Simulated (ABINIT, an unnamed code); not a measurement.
Computed results, one entry a study. Some values are withheld and marked by numbers in brackets.

```cif
data_inp
_symmetry_space_group_name_H-M 'F-43m'
_symmetry_Int_Tables_number 216
_cell_length_a 5.7275
_cell_length_b 5.7275
_cell_length_c 5.7275
_cell_angle_alpha 90.000
_cell_angle_beta 90.000
_cell_angle_gamma 90.000
_cell_volume 187.88
loop_
_atom_site_label
_atom_site_type_symbol
_atom_site_symmetry_multiplicity
_atom_site_Wyckoff_symbol
_atom_site_fract_x
_atom_site_fract_y
_atom_site_fract_z
_atom_site_occupancy
In1 In 4 a 0.00000 0.00000 0.00000 1
P1 P 4 d 0.25000 0.25000 0.75000 1
_calc_subject 'InP (F-43m): from the cell to the phonon bands'
_calc_method 'DFT LDA, scalar-relativistic, plane waves, HGH norm-conserving pseudopotentials'
_calc_program 'ABINIT 10.8.3'
_calc_settings_of_one_run 'cutoff 24 Ha, 12×12×12 k-mesh, nonlocal form spherical harmonics, fixed occupations, tolvrs 1.00e-10, 4×4×4 q-mesh'
_calc_notes 'The database entry behind the starting cell differs from later determinations by our own check (0.1 to 0.3 % short, probably kX units). The program’s warnings: Pseudopotential file pspxc: 1, not equal TO input ixc: 7 
 and ASR/=0 not allowed with q/=0 => ASR reset to 0 locally 
. These are harmonic frequencies at zero temperature: anharmonic shifts and linewidths and thermal expansion are left out. The HGH files keep few electrons and have no core correction, which is cheap but rough for In.'
_calc_space_group_after_relaxation 'F-43m'
_calc_volume_per_atom '23.5 Å³'
_calc_highest_optical_zone_centre_mode_no_lo_to_term '311.5 cm⁻¹'
_calc_highest_mode_moved_by_the_lo_to_term '[1]'
_calc_mean_high_frequency_dielectric_constant '9.82'
_calc_largest_born_charge_in_size_third_of_the_trace '2.36 e'
_calc_mean_static_dielectric_constant '12.3'
_calc_q_mesh '4×4×4'
_calc_lowest_mode_on_the_q_mesh_acoustic_ones_at_the_zone_centre_apart '48.6 cm⁻¹'
_calc_zero_point_energy_per_atom '39.4 meV'
_calc_heat_capacity_at_300_k '22.4 J/(mol atoms K)'
_calc_vibrational_entropy_at_300_k '30.9 J/(mol atoms K)'
_calc_imaginary_modes_on_the_q_mesh 'none'
```

Fill in the bracketed values.

[1] highest mode moved by the LO-TO term (InP): 348.4 cm⁻¹. Along the directions run, the highest mode that the macroscopic field moves lies at 348 cm⁻¹.

Wall times in the study that this comes from, which may hold more runs than are used here (LDA, InP, 2 atoms), on shared hosts:

| program | run | k-mesh | cutoff | q-mesh | hardware | runs | wall time |
| --- | --- | --- | --- | --- | --- | --- | --- |
| unnamed code | SCF | 6×6×6 | 952.4 eV | – | 4 threads of Arm Neoverse V1 | 1 | 0.82 s |
| unnamed code | cell relaxation | 10×10×10 | 952.4 eV | – | 4 threads of Arm Neoverse V1 | 1 | 10 s |

Each time is that of one step. Some steps read the files of earlier runs, which need not all be listed here.

[Host names and launcher messages were left out of these logs when they were recorded.]

[Logs are printed without paths, hosts, clocks, repeated set-up lines and the standing remarks that a program may print on its own settings, such as how far it seeks lower states.]

[Hosts, paths, dates, database ids (printed as entryN), source tags and the programs' standing remarks are cut or masked in the printed files.]
